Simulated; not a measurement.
# HfO2 (Fm-3m): optical mode 3 T1u single part against strain, fitted and tested on a withheld row

System: HfO2 (Fm-3m), 2 O and 1 Hf in the cell. From the study “HfO2 (Fm-3m) under uniaxial strain along [110]”.

Method: DFT LDA, scalar-relativistic, plane waves, PAW; PAW set soft_1. Settings shared by all rows: cutoff 420 eV. These are harmonic frequencies at zero temperature: anharmonic shifts, linewidths and thermal expansion are left out. Spin-orbit coupling is left out, which can matter for the heavy elements here. The PAW files were made for PBE; the program adapts parts of them to the functional of the run, but their partial waves stay those of PBE, an approximation that was not tested in this session. Only the zone centre was solved, so an instability at another wavevector cannot show here.

Without the LO-TO term; optical modes are counted from below at rest and tracked from member to member by their patterns, and modes that stay within 0.3 cm⁻¹ of each other stand once; the edges not held and the atoms are relaxed in each cell.

Results; the value marked ? is withheld:

```csv
strain (%),optical mode 3 T1u single part (cm⁻¹)
-4,?
-3,228.83
-2,235.86
-1,242.37
0,248.35
1,254.09
2,259.51
3,264.66
4,269.57
```

Fit the rows given and predict the optical mode 3 T1u single part at strain = -4 %.

**Law.** A mode that keeps its pattern shifts smoothly with strain, linearly at first; a cubic holds the slope and its change. In symbols, ω = c0 + c1 x + c2 x² + c3 x³, x in %, with optical mode 3 T1u single part in cm⁻¹.

**Fit.** Least squares on 8 rows gives c0 = 248.404, c1 = 5.8741, c2 = -0.18484 and c3 = 0.010051.

```csv
strain (%),computed,fit,computed − fit
-3,228.83,228.847,-0.017
-2,235.86,235.836,0.024
-1,242.37,242.335,0.035
0,248.35,248.404,-0.054
1,254.09,254.103,-0.013
2,259.51,259.493,0.017
3,264.66,264.634,0.026
4,269.57,269.586,-0.016
```

At zero strain the mode shifts by 5.87 cm⁻¹, or 2.36 %, for each percent of strain.

**Prediction.** At strain = -4 % the law predicts 221.307 cm⁻¹. The computed value is 221.24 cm⁻¹, 0.067 below the prediction (under 0.1 % of it). The row lies beyond the fitted rows, so this is an extrapolation. The miss is 2.4 times the rms residual of the fit, 0.028.

Measured cost of this study's runs, whether or not they are used above (LDA, HfO2, 3 atoms, cutoff 420 eV), all on 8 threads of Arm Neoverse N1, shared host:

| run | k-mesh | runs | wall time |
| --- | --- | --- | --- |
| cell relaxation | 6×6×6 | 1 | 2.2 s |
| cell relaxation | 8×8×8 | 10 | 1.7 to 9 s each |
| DFPT phonons | 8×8×8 | 9 | 11 to 15 s each |

[Logs are printed without paths, hosts, clocks, repeated set-up lines and the standing remarks that a program may print on its own settings, such as how far it seeks lower states.]

[Hosts, paths, dates, database ids (printed as entryN), source tags and the programs' standing remarks are cut or masked in the printed files.]
